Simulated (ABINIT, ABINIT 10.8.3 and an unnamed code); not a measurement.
**SnO2 (Cassiterite): one GW calculation in two programs**

Wanted: a cross-check of GW on SnO2 (Cassiterite) between programs and kinds of potentials.

Main program and level: ABINIT 10.8.3 and the unnamed code; PBE and many-body steps on it, plane waves.

**1. Starting point**

It takes space group P4_2/mnm (No. 136, tetragonal). Conventional cell: a = 4.738 Å, b = 4.738 Å, c = 3.187 Å, α = 90.00°, β = 90.00°, γ = 90.00°. Nearest to Sn lie 6 O at 2.05 to 2.06 Å. O has 3 Sn at 2.05 to 2.06 Å nearest. Farther neighbours and most contacts between anions are not listed.

The cell and positions come from the Crystallography Open Database and are kept as given unless a step says otherwise.

**2. Empty states on the mesh, 4×4×4 mesh, 271 bands**

This step: ABINIT 10.8.3; DFT, PBE, plane waves, norm-conserving pseudopotentials.

The sums over transitions need many empty states on a uniform mesh; this step solves for them.

File run.abi:

```
acell 3*1.0 Angstrom
rprim 
  4.738000000000 0.000000000000 0.000000000000
  0.000000000000 4.738000000000 0.000000000000
  0.000000000000 0.000000000000 3.186500000000
ntypat 2
znucl 50 8
natom 6
typat 1 1 2 2 2 2
xred 
  0.000000000000 0.000000000000 0.000000000000
  0.500000000000 0.500000000000 0.500000000000
  0.307100000000 0.307100000000 0.000000000000
  0.192900000000 0.807100000000 0.500000000000
  0.692900000000 0.692900000000 0.000000000000
  0.807100000000 0.192900000000 0.500000000000
pp_dirpath "pseudos"
pseudos "Sn.upf, O.upf"
ecut 42
ngkpt 4 4 4
nshiftk 1
shiftk 0 0 0
kptopt 1
chksymbreak 0
iscf -2
irdden 1
istwfk *1
nband 271
nbdbuf 24
tolwfr 1e-09
nstep 60
prtvol 0
indata_prefix "in"
outdata_prefix "out"
tmpdata_prefix "tmp"
```

Command:

```console
> OMP_NUM_THREADS=1 mpirun -n 8 abinit run.abi > log
```

Numbers of over 12 decimals in the logs are rounded to 6 here.

What it wrote:

```text
.Version 10.8.3 of ABINIT. v10.8.2 released Aug 2026.

 Symmetries : space group P4_2/m n m (#136); Bravais tP (primitive tetrag.)
[... echo of the input left out ...]
== DATASET  1 ==================================================================
-   mpi_nproc: 8, omp_nthreads: 1 (-1 if OMP is not activated)

--- !DatasetInfo
iteration_state: {dtset: 1, }
dimensions: {natom: 6, nkpt: 18, mband: 271, nsppol: 1, nspinor: 1, nspden: 1, mpw: 6312, }
cutoff_energies: {ecut:  42.0, pawecutdg:  -1.0, }
[...]
4.38916    4.39490    4.39490    4.42147    4.44648    4.45333    4.45869    4.47150
   4.47150    4.50645    4.50646    4.51263    4.51266    4.52011    4.52120    4.55848
   4.55886    4.55983    4.56013    4.56075    4.56429    4.56750    4.57868
 prteigrs : prtvol=0 or 1, do not print more k-points.

== END DATASET(S) ==============================================================
================================================================================

 -outvars: echo values of variables after computation  --------
            nband         271
             nkpt          18
          spgroup         136
 [... the other variables as echoed above ...]

 Calculation completed.
```

Run time: 4.5 min. Hardware: 8 MPI ranks of Arm Neoverse V1, shared host; peak memory 1.1 GiB.

This step gave:

```yaml
gap: 1.284 eV
k_of_the_valence_top: 0, 0, 0
k_of_the_conduction_bottom: 0, 0, 0
least_direct_gap: 1.284 eV
k_points_computed: 18
lowest_point_of_the_top_converged_band_above_the_valence_top: 109.8554 eV
```

On this mesh the gap is 1.284 eV.

The density comes from a self-consistent run that is not shown.

**3. Screening, 4×4×4 mesh, 121 bands, screening to 141.5 eV**

The RPA dielectric matrix is built and inverted for each q.

This step: RPA screening on PBE, plane waves, norm-conserving pseudopotentials.

Edit run.abi of step 2 so:

```diff
@@ -24,10 +24,11 @@
 chksymbreak 0
-iscf -2
-irdden 1
 istwfk *1
-nband 271
-nbdbuf 24
-tolwfr 1e-09
-nstep 60
-prtvol 0
+occopt 1
+irdwfk 1
+optdriver 3
+nband 121
+ecuteps 5.2
+inclvkb 2
+awtr 1
+symchi 1
 indata_prefix "in"
```

What it wrote:

```text
.Version 10.8.3 of ABINIT. v10.8.2 released Aug 2026.

 Symmetries : space group P4_2/m n m (#136); Bravais tP (primitive tetrag.)
[... echo of the input left out ...]
== DATASET  1 ==================================================================
-   mpi_nproc: 8, omp_nthreads: 1 (-1 if OMP is not activated)

--- !DatasetInfo
iteration_state: {dtset: 1, }
dimensions: {natom: 6, nkpt: 18, mband: 121, nsppol: 1, nspinor: 1, nspden: 1, mpw: 6312, }
cutoff_energies: {ecut:  42.0, pawecutdg:  -1.0, }
electrons: {nelect:   6.80000000E+01, charge:   0.00000000E+00, occopt:   1.00000000E+00, tsmear:   1.00000000E-02, }

 SCREENING: Calculation of the susceptibility and dielectric matrices

 Based on a program developped by R.W. Godby, V. Olevano, G. Onida, and L. Reining.
 Incorporated in ABINIT by V. Olevano, G.-M. Rignanese, and M. Torrent.
.Using double precision arithmetic ; gwpc =  8

[... cell and pseudopotentials left out ...]
--------------------------------------------------------------------------------

 ==== K-mesh for the wavefunctions ====
 Number of points in the irreducible wedge :    18
[... list of points left out ...]
 Together with 16 symmetry operations and time-reversal symmetry
 yields    64 points in the full Brillouin Zone.

 ==== Q-mesh for the screening function ====
 Number of points in the irreducible wedge :    18
[... list of points left out ...]
 Together with 16 symmetry operations and time-reversal symmetry
 yields    64 points in the full Brillouin Zone.

 setmesh: FFT mesh size selected  =    36x   36x   24
          total number of points  =        31104

 vcoul_init : cutoff-mode = AUXILIARY_FUNCTION
 q-points for optical limit:   1
     1)      0.000010    0.000020    0.000030

- screening: taking advantage of time-reversal symmetry
- Maximum band index for partially occupied states nbvw = 34
- Remaining bands to be divided among processors   nbcw = 87
- Number of bands treated by each node ~10

 Number of electrons calculated from density =   68.0000; Expected =   68.0000
 average of density, n =  0.140867
 r_s =    1.1923
 omega_plasma =   36.2043 [eV]

 calculating chi0 at frequencies [eV] :
  1    0.000000E+00    0.000000E+00
  2    0.000000E+00    3.620427E+01

--------------------------------------------------------------------------------
  q-point number  1        q = ( 0.000000, 0.000000, 0.000000) [r.l.u.]
--------------------------------------------------------------------------------
[... chi0 elements left out ...]
 For q-point:  0.000010 0.000020 0.000030
  dielectric constant =   4.5916
  dielectric constant without local fields =   4.8090

  Average fulfillment of the sum rule on Im[epsilon] for q-point    1 :     47.02  [%]
[... wings left out ...]
  q-point number  2        q = ( 0.250000, 0.000000, 0.000000) [r.l.u.]
--------------------------------------------------------------------------------
[... chi0 elements left out ...]
  Average fulfillment of the sum rule on Im[epsilon] for q-point    2 :     61.20  [%]

 [... 16 further q-points ...]
```

Run time: 3.2 min. Hardware: 8 MPI ranks; peak memory 4.5 GiB; 26 min of CPU time.

This step gave:

- ε∞ with local fields, on this mesh, along the program's q direction: 4.592
- the same without local fields: 4.809
- plasma frequency: 36.20 eV
- plane waves in the screening matrix: 275

Local fields lower ε∞ by 5 %. On a Γ-centred mesh this coarse the value itself is usually too large, while a short band sum pulls it down.

**4. ABINIT, norm-conserving, Godby-Needs plasmon pole**

The self-energy is evaluated for the states that the input lists, and the levels follow from it, in one-shot runs by the linearised quasiparticle equation.

This step: G0W0 on PBE, plane waves, norm-conserving pseudopotentials.

Edit run.abi of step 3 so:

```diff
@@ -27,8 +27,15 @@
 irdwfk 1
-optdriver 3
+optdriver 4
 nband 121
+gwcalctyp 0
+ecutsigx 42
+symsigma 1
+nkptgw 1
+kptgw 
+  0.0000000000 0.0000000000 0.0000000000
+bdgw 
+  32 36
 ecuteps 5.2
-inclvkb 2
-awtr 1
-symchi 1
+irdscr 1
+ppmodel 1
 indata_prefix "in"
```

What it wrote:

```text
.Version 10.8.3 of ABINIT. v10.8.2 released Aug 2026.

 Symmetries : space group P4_2/m n m (#136); Bravais tP (primitive tetrag.)
[... echo of the input left out ...]
== DATASET  1 ==================================================================
-   mpi_nproc: 8, omp_nthreads: 1 (-1 if OMP is not activated)

--- !DatasetInfo
iteration_state: {dtset: 1, }
dimensions: {natom: 6, nkpt: 18, mband: 121, nsppol: 1, nspinor: 1, nspden: 1, mpw: 6312, }
cutoff_energies: {ecut:  42.0, pawecutdg:  -1.0, }
electrons: {nelect:   6.80000000E+01, charge:   0.00000000E+00, occopt:   1.00000000E+00, tsmear:   1.00000000E-02, }

 SIGMA: Calculation of the GW corrections

 Based on a program developped by R.W. Godby, V. Olevano, G. Onida, and L. Reining.
 Incorporated in ABINIT by V. Olevano, G.-M. Rignanese, and M. Torrent.
.Using double precision arithmetic ; gwpc =  8

[... cell and pseudopotentials left out ...]
--------------------------------------------------------------------------------

 ==== K-mesh for the wavefunctions ====
 Number of points in the irreducible wedge :    18
[... list of points left out ...]
 Together with 16 symmetry operations and time-reversal symmetry
 yields    64 points in the full Brillouin Zone.

 ==== Q-mesh for screening function ====
 Number of points in the irreducible wedge :    18
[... list of points left out ...]
 Together with 16 symmetry operations and time-reversal symmetry
 yields    64 points in the full Brillouin Zone.

 vcoul_init : cutoff-mode = AUXILIARY_FUNCTION
 q-points for optical limit:   1
     1)      0.000010    0.000020    0.000030
 setmesh: FFT mesh size selected  =    54x   54x   36
          total number of points  =       104976

 Number of electrons calculated from density =   68.0000; Expected =   68.0000
 average of density, n =  0.140867
 r_s =    1.1923
 omega_plasma =   36.2043 [eV]

 === KS Band Gaps ===
  >>>> For spin  1
   Minimum direct gap =   1.2836 [eV], located at k-point      :   0.0000  0.0000  0.0000
   Fundamental gap    =   1.2836 [eV], Top of valence bands at :   0.0000  0.0000  0.0000
                                       Bottom of conduction at :   0.0000  0.0000  0.0000
 SIGMA fundamental parameters:
 PLASMON POLE MODEL  1
 number of plane-waves for SigmaX                 6273
 number of plane-waves for SigmaC and W            275
 number of plane-waves for wavefunctions          6273
 number of bands                                   121
 number of independent spin polarizations            1
 number of spinorial components                      1
 number of k-points in IBZ                          18
 number of q-points in IBZ                          18
 number of symmetry operations                      16
 number of k-points in BZ                           64
 number of q-points in BZ                           64
 number of frequencies for dSigma/dE                 9
 frequency step for dSigma/dE [eV]                0.25
 number of omega for Sigma on real axis              0
 max omega for Sigma on real axis  [eV]           0.00
 zcut for avoiding poles [eV]                     0.10

 EPSILON^-1 parameters (SCR file):
 dimension of the eps^-1 matrix on file            275
 dimension of the eps^-1 matrix used               275
 number of plane-waves for wavefunctions          6273
 number of bands                                   121
 number of q-points in IBZ                          18
 number of frequencies                               2
 number of real frequencies                          1
 number of imag frequencies                          1

 matrix elements of self-energy operator (all in [eV])

 Perturbative Calculation

--- !SelfEnergy_ee
iteration_state: {dtset: 1, }
kpoint     : [   0.000,    0.000,    0.000, ]
spin       : 1
KS_gap     :    1.284
QP_gap     :    2.725
Delta_QP_KS:    1.441
data: !SigmaeeData |
     Band     E0 <VxcDFT>   SigX SigC(E0)      Z dSigC/dE  Sig(E)    E-E0       E
       32   6.013 -20.016 -25.535   5.056   0.793  -0.260 -20.383  -0.367   5.646
       33   6.013 -20.016 -25.535   5.056   0.793  -0.260 -20.383  -0.367   5.646
       34   6.777 -20.351 -26.231   5.394   0.793  -0.262 -20.736  -0.385   6.392
       35   8.061 -16.498 -12.586  -2.662   0.845  -0.183 -15.442   1.056   9.117
       36  12.920 -16.302 -10.641  -3.708   0.840  -0.191 -14.662   1.639  14.559

== END DATASET(S) ==============================================================
================================================================================

 -outvars: echo values of variables after computation  --------
           etotal      0.0000000000E+00
            nband         121
             nkpt          18
          spgroup         136
 [... the other variables as echoed above ...]

 Calculation completed.
```

It took 9.2 s on 8 MPI ranks; peak memory 2.8 GiB.

Numbers from this step:

* G0W0 gap on the points computed: 2.725 eV
* starting gap on the mesh: 1.284 eV
* k of the valence top: 0, 0, 0
* k of the conduction bottom: 0, 0, 0
* Z at the valence top: 0.793
* Z at the conduction bottom: 0.845
* least direct G0W0 gap on the computed points: 2.725 eV

The gap on the mesh goes from 1.28 eV to 2.73 eV, a correction of +1.44 eV.

**5. Screening, 4×4×4 mesh, 121 bands, screening to 141.5 eV**

This step: RPA screening on PBE, plane waves, norm-conserving pseudopotentials.

Edit run.abi of step 4 so:

```diff
@@ -27,15 +27,14 @@
 irdwfk 1
-optdriver 4
+optdriver 3
 nband 121
-gwcalctyp 0
-ecutsigx 42
-symsigma 1
-nkptgw 1
-kptgw 
-  0.0000000000 0.0000000000 0.0000000000
-bdgw 
-  32 36
 ecuteps 5.2
-irdscr 1
-ppmodel 1
+inclvkb 2
+awtr 1
+symchi 1
+gwcalctyp 2
+nfreqre 16
+freqremax 40 eV
+nfreqim 8
+spmeth 1
+nomegasf 120
 indata_prefix "in"
```

What it wrote:

```text
.Version 10.8.3 of ABINIT. v10.8.2 released Aug 2026.

 Symmetries : space group P4_2/m n m (#136); Bravais tP (primitive tetrag.)
[... echo of the input left out ...]
== DATASET  1 ==================================================================
-   mpi_nproc: 8, omp_nthreads: 1 (-1 if OMP is not activated)

--- !DatasetInfo
iteration_state: {dtset: 1, }
dimensions: {natom: 6, nkpt: 18, mband: 121, nsppol: 1, nspinor: 1, nspden: 1, mpw: 6312, }
cutoff_energies: {ecut:  42.0, pawecutdg:  -1.0, }
electrons: {nelect:   6.80000000E+01, charge:   0.00000000E+00, occopt:   1.00000000E+00, tsmear:   1.00000000E-02, }

 SCREENING: Calculation of the susceptibility and dielectric matrices

 Based on a program developped by R.W. Godby, V. Olevano, G. Onida, and L. Reining.
 Incorporated in ABINIT by V. Olevano, G.-M. Rignanese, and M. Torrent.
.Using double precision arithmetic ; gwpc =  8

[... cell and pseudopotentials left out ...]
--------------------------------------------------------------------------------

 ==== K-mesh for the wavefunctions ====
 Number of points in the irreducible wedge :    18
[... list of points left out ...]
 Together with 16 symmetry operations and time-reversal symmetry
 yields    64 points in the full Brillouin Zone.

 ==== Q-mesh for the screening function ====
 Number of points in the irreducible wedge :    18
[... list of points left out ...]
 Together with 16 symmetry operations and time-reversal symmetry
 yields    64 points in the full Brillouin Zone.

 setmesh: FFT mesh size selected  =    36x   36x   24
          total number of points  =        31104

 vcoul_init : cutoff-mode = AUXILIARY_FUNCTION
 q-points for optical limit:   1
     1)      0.000010    0.000020    0.000030

- screening: taking advantage of time-reversal symmetry
- Maximum band index for partially occupied states nbvw = 34
- Remaining bands to be divided among processors   nbcw = 87
- Number of bands treated by each node ~10

 Number of electrons calculated from density =   68.0000; Expected =   68.0000
 average of density, n =  0.140867
 r_s =    1.1923
 omega_plasma =   36.2043 [eV]

 calculating chi0 at frequencies [eV] :
  1    0.000000E+00    0.000000E+00
  2    2.666667E+00    0.000000E+00
  3    5.333333E+00    0.000000E+00
[...]
23    0.000000E+00    9.220596E+01
 24    0.000000E+00    1.298270E+02

--------------------------------------------------------------------------------
  q-point number  1        q = ( 0.000000, 0.000000, 0.000000) [r.l.u.]
--------------------------------------------------------------------------------
[... chi0 elements left out ...]
  [... further frequencies ...]

 No. of calculated frequencies >  15, stop printing
 For q-point:  0.000010 0.000020 0.000030
  dielectric constant =   4.7095
  dielectric constant without local fields =   4.9333

  Average fulfillment of the sum rule on Im[epsilon] for q-point    1 :     47.01  [%]
[... wings left out ...]
  q-point number  2        q = ( 0.250000, 0.000000, 0.000000) [r.l.u.]
--------------------------------------------------------------------------------
[... chi0 elements left out ...]
  [... further frequencies ...]

 No. of calculated frequencies >  15, stop printing
  Average fulfillment of the sum rule on Im[epsilon] for q-point    2 :     61.21  [%]

 [... 16 further q-points ...]
```

It took 5 min on 8 MPI ranks; peak memory 5.8 GiB; 40 min of CPU time.

Numbers from this step:

| Quantity | Value |
| --- | --- |
| ε∞ with local fields, on this mesh, along the program's q direction | 4.710 |
| the same without local fields | 4.933 |
| plasma frequency | 36.20 eV |
| plane waves in the screening matrix | 275 |

(Part 1 of 2 ends here.)

[Paths, hosts, dates, memory and timing lines, banners, echoed tables and standing remarks are left out of the program output.]

[Logs are printed without paths, hosts, clocks, repeated set-up lines and the standing remarks that a program may print on its own settings, such as how far it seeks lower states.]

[Runs of the session that timed out or met a known fault of the program may be left out.]

[Hosts, paths, dates, database ids (printed as entryN), source tags and the programs' standing remarks are cut or masked in the printed files.]

[G0W0 gaps are taken among the corrected bands and points alone; a level outside them can change the order at an edge.]

[Where the unnamed code stands beside ABINIT at settings called matched, ABINIT's density can come from a denser mesh and the files from another edition; pairs whose starting gaps differed by over 0.03 eV were left out, so agreement reads better than it is.]
